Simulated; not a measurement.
# Changed inputs in constrained RPA: NaVS2 (R-3m)

Aim: hold the target of a cRPA run on NaVS2 (R-3m) and move one thing at a time.

Program: an electronic-structure code. Level of theory: constrained RPA on LDA, plane waves, PAW. Results are calculated unless marked as measured.

Most raw output is cut from this account.

## Step 1: The structure

It takes space group R-3m (No. 166, trigonal). The conventional cell has a = 3.599 Å, b = 3.599 Å, c = 19.383 Å, α = 90.00°, β = 90.00°, γ = 120.00°. Nearest to Na lie 6 S at 2.81 Å. Nearest to V lie 6 S at 2.47 Å. Nearest to S lie 3 V at 2.47 Å and 3 Na at 2.81 Å. Farther neighbours and most contacts between anions are not listed.

Structure file:

```cif
data_structure
_symmetry_space_group_name_H-M 'P 1'
_symmetry_Int_Tables_number 1
_cell_length_a 6.7869
_cell_length_b 6.7869
_cell_length_c 6.7869
_cell_angle_alpha 30.747
_cell_angle_beta 30.747
_cell_angle_gamma 30.747
_cell_volume 72.46
loop_
_atom_site_label
_atom_site_type_symbol
_atom_site_fract_x
_atom_site_fract_y
_atom_site_fract_z
_atom_site_occupancy
Na1 Na 0.50000 0.50000 0.50000 1
V2 V 0.00000 0.00000 0.00000 1
S3 S 0.26438 0.26438 0.26438 1
S4 S 0.73562 0.73562 0.73562 1
```

The cell and positions are those that the Materials Project relaxed with its own functionals (PBE, PBE+U or r2SCAN), kept fixed. The default PAW set here is soft_2. Its files were made with PBE.

## Step 2: Base: V t2g, bands v1 to c2, 6×6×6 mesh, medium accuracy

Constrained RPA screens the interaction with every transition except those inside the target bands, which a later many-body model would treat itself.

Contents of input.yaml:

```yaml
crystal:
  lattice:
    - [-2.88209304, -2.88209304, -5.42668893]
    - [-2.88209304, -5.42668893, -2.88209304]
    - [-5.42668893, -2.88209304, -2.88209304]
  atoms:
    - { symbol: Na, position: [0.5, 0.5, 0.5] }
    - { symbol: V, position: [0.0, 0.0, 0.0] }
    - { symbol: S, position: [0.26437887, 0.26437887, 0.26437887] }
    - { symbol: S, position: [0.73562113, 0.73562113, 0.73562113] }
kpoints:
  mp_grid: { grid: [12, 12, 12] }
hamiltonian:
  xc: lda
scf:
  occupations: { method: gaussian, width: 0.08 }
  n_extra_bands: 19
  max_iter: 150
output:
  crpa:
    kmesh: [6, 6, 6]
    target_bands: [v1, c2]
    projections: [{ species: V, l: d, shell: 3, orbitals: [dxz, dyz, dxy] }]
  local_orbitals:
    kmesh: [6, 6, 6]
    orbitals: [{ species: V, l: d, shell: 3, orbitals: [dxz, dyz, dxy] }]
    window: { bands: [v1, c2] }
    seedname: lo
```

Run with:

```sh
$ dft run input.yaml --threads 4 --pin off --max-ram 9216MiB --backend cpu --events-out ev --progress --plain --runs-dir out
```

It took 8.2 min on 4 threads of Arm Neoverse V2, shared host; peak memory 0.84 GiB; 32 min of CPU time.

Numbers from this step:

| Item | Value |
| --- | --- |
| U | 2.249 eV |
| U prime (inter-orbital) | 1.513 eV |
| J | 0.3536 eV |
| bare V | 14.40 eV |
| bare J | 0.4955 eV |
| stated bound on U | 0.005732 eV |
| U over bare V | 0.1562 |
| electrons in the window | 2.000 |
| head of the constrained inverse dielectric matrix | 0.1392 |
| least eigenvalue of the projection's overlap | 0.7169 |
| target functions | 3 |
| bands in the sums | 38 |
| r.m.s. miss of the model bands | 0.02100 eV |
| width of the target bands | 1.411 eV |
| weight of the projected orbitals in the window | 0.8771 |

On the V t2g shell, screening brings the on-site interaction from 14.4 eV down to U = 2.25 eV.

## Step 3: Changed: 4×4×4 mesh

Changes to input.yaml since step 2:

```diff
@@ -20,9 +20,4 @@
   crpa:
-    kmesh: [6, 6, 6]
+    kmesh: [4, 4, 4]
     target_bands: [v1, c2]
     projections: [{ species: V, l: d, shell: 3, orbitals: [dxz, dyz, dxy] }]
-  local_orbitals:
-    kmesh: [6, 6, 6]
-    orbitals: [{ species: V, l: d, shell: 3, orbitals: [dxz, dyz, dxy] }]
-    window: { bands: [v1, c2] }
-    seedname: lo
```

Run time: 63 s. Hardware: 4 threads; peak memory 0.68 GiB; 4 min of CPU time.

Numbers from this step:

* U: 2.259 eV
* U prime (inter-orbital): 1.523 eV
* J: 0.3533 eV
* bare V: 14.44 eV
* bare J: 0.4944 eV
* stated bound on U: 0.005795 eV
* U over bare V: 0.1564
* electrons in the window: 2.000
* head of the constrained inverse dielectric matrix: 0.1289
* least eigenvalue of the projection's overlap: 0.7094
* target functions: 3
* bands in the sums: 38
* width of the target bands: 1.411 eV
* weight of the projected orbitals in the window: 0.8771

On the V t2g shell, screening brings the on-site interaction from 14.4 eV down to U = 2.26 eV.

## Step 4: Changed: 2×2×2 mesh

Changes to input.yaml since step 3:

```diff
@@ -20,3 +20,3 @@
   crpa:
-    kmesh: [4, 4, 4]
+    kmesh: [2, 2, 2]
     target_bands: [v1, c2]
```

The job ended after 9.2 s (4 threads; peak memory 0.68 GiB).

Numbers from this step:

| Quantity | Value |
| --- | --- |
| U | 2.234 eV |
| U prime (inter-orbital) | 1.450 eV |
| J | 0.3669 eV |
| bare V | 15.06 eV |
| bare J | 0.5012 eV |
| stated bound on U | 0.006697 eV |
| U over bare V | 0.1483 |
| electrons in the window | 2.000 |
| head of the constrained inverse dielectric matrix | 0.06020 |
| least eigenvalue of the projection's overlap | 0.7467 |
| target functions | 3 |
| bands in the sums | 38 |
| width of the target bands | 1.411 eV |
| weight of the projected orbitals in the window | 0.8771 |

On the V t2g shell, screening brings the on-site interaction from 15.1 eV down to U = 2.23 eV.

## Step 5: Changed: a keyword of another program

Changes to input.yaml since step 4:

```diff
@@ -20,4 +20,5 @@
   crpa:
-    kmesh: [2, 2, 2]
+    kmesh: [6, 6, 6]
     target_bands: [v1, c2]
     projections: [{ species: V, l: d, shell: 3, orbitals: [dxz, dyz, dxy] }]
+    LDISENTANGLED: 1
```

It took 0.02 s on 4 threads; peak memory 0.023 GiB.

The input was rejected at the start.

The program's message: “Error: YAML parse error: error: line 24 column 5: unknown field `LDISENTANGLED`, expected one of accuracy, bounded_pairs, pair_densities, n_empty_bands, n_guard_bands, ecut_chi, kmesh, target_bands, p …”

The fault put into this input: a keyword of another program.

## Step 6: Changed: volume +3 %

The cell differs from the one that the last finished run ended in (a 6.787 → 6.854 Å, b 6.787 → 6.854 Å, c 6.787 → 6.854 Å).

Changes to input.yaml since step 5:

```diff
@@ -2,5 +2,5 @@
   lattice:
-    - [-2.88209304, -2.88209304, -5.42668893]
-    - [-2.88209304, -5.42668893, -2.88209304]
-    - [-5.42668893, -2.88209304, -2.88209304]
+    - [-2.9106304706, -2.9106304706, -5.4804220179]
+    - [-2.9106304706, -5.4804220179, -2.9106304706]
+    - [-5.4804220179, -2.9106304706, -2.9106304706]
   atoms:
@@ -23,2 +23,6 @@
     projections: [{ species: V, l: d, shell: 3, orbitals: [dxz, dyz, dxy] }]
-    LDISENTANGLED: 1
+  local_orbitals:
+    kmesh: [6, 6, 6]
+    orbitals: [{ species: V, l: d, shell: 3, orbitals: [dxz, dyz, dxy] }]
+    window: { bands: [v1, c2] }
+    seedname: lo
```

Wall time 8.2 min (4 threads); peak memory 0.85 GiB; 32 min of CPU time.

Numbers from this step:

```yaml
u: 2.257 eV
u_prime_inter_orbital: 1.511 eV
j: 0.3583 eV
bare_v: 14.55 eV
bare_j: 0.5029 eV
stated_bound_on_u: 0.005926 eV
u_over_bare_v: 0.1551
electrons_in_the_window: 2.000
head_of_the_constrained_inverse_dielectric_matrix: 0.1397
least_eigenvalue_of_the_projection_s_overlap: 0.7264
target_functions: 3
bands_in_the_sums: 38
r_m_s_miss_of_the_model_bands: 0.01930 eV
width_of_the_target_bands: 1.328 eV
weight_of_the_projected_orbitals_in_the_window: 0.8824
```

On the V t2g shell, screening brings the on-site interaction from 14.6 eV down to U = 2.26 eV.

## Step 7: Side by side

Times are wall times on 4 threads of Arm Neoverse V2, shared host, good to a factor of about two.

| run | bare V (eV) | U (eV) | J (eV) | bound on U (eV) | width (eV) | time |
| --- | --- | --- | --- | --- | --- | --- |
| target window | 14.40 | 2.249 | 0.354 | 0.0057 | 1.41 | 8.2 min |
| 4×4×4 mesh | 14.44 | 2.259 | 0.353 | 0.0058 | 1.41 | 63 s |
| 2×2×2 mesh | 15.06 | 2.234 | 0.367 | 0.0067 | 1.41 | 9.2 s |
| volume +3 % | 14.55 | 2.257 | 0.358 | 0.0059 | 1.33 | 8.2 min |

## Step 8: Results

```
target window : U 2.25 eV, J 0.35 eV
4×4×4 mesh    : U 2.26 eV, J 0.35 eV
2×2×2 mesh    : U 2.23 eV, J 0.37 eV
volume +3 %   : U 2.26 eV, J 0.36 eV
```

In words: 4×4×4 mesh moves U by +0.01 eV (within the solver's bounds, for the mean over orbitals) at 0.13 times the time. 2×2×2 mesh moves U by −0.02 eV at 0.019 times the time. Volume +3 % moves U by +0.01 eV (within the solver's bounds, for the mean over orbitals). The printed bound covers the solver alone, not the mesh, and no denser mesh than the base was run. The parent state is non-magnetic and the interaction static (zero frequency); U depends on the window and the orbitals, so it belongs to this model alone.

[Paths, hosts, dates, memory and timing lines, banners, echoed tables and standing remarks are left out of the program output.]

[Logs are printed without paths, hosts, clocks, repeated set-up lines and the standing remarks that a program may print on its own settings, such as how far it seeks lower states.]

[Runs of the session that timed out or met a known fault of the program may be left out.]

[Hosts, paths, dates, database ids (printed as entryN), source tags and the programs' standing remarks are cut or masked in the printed files.]
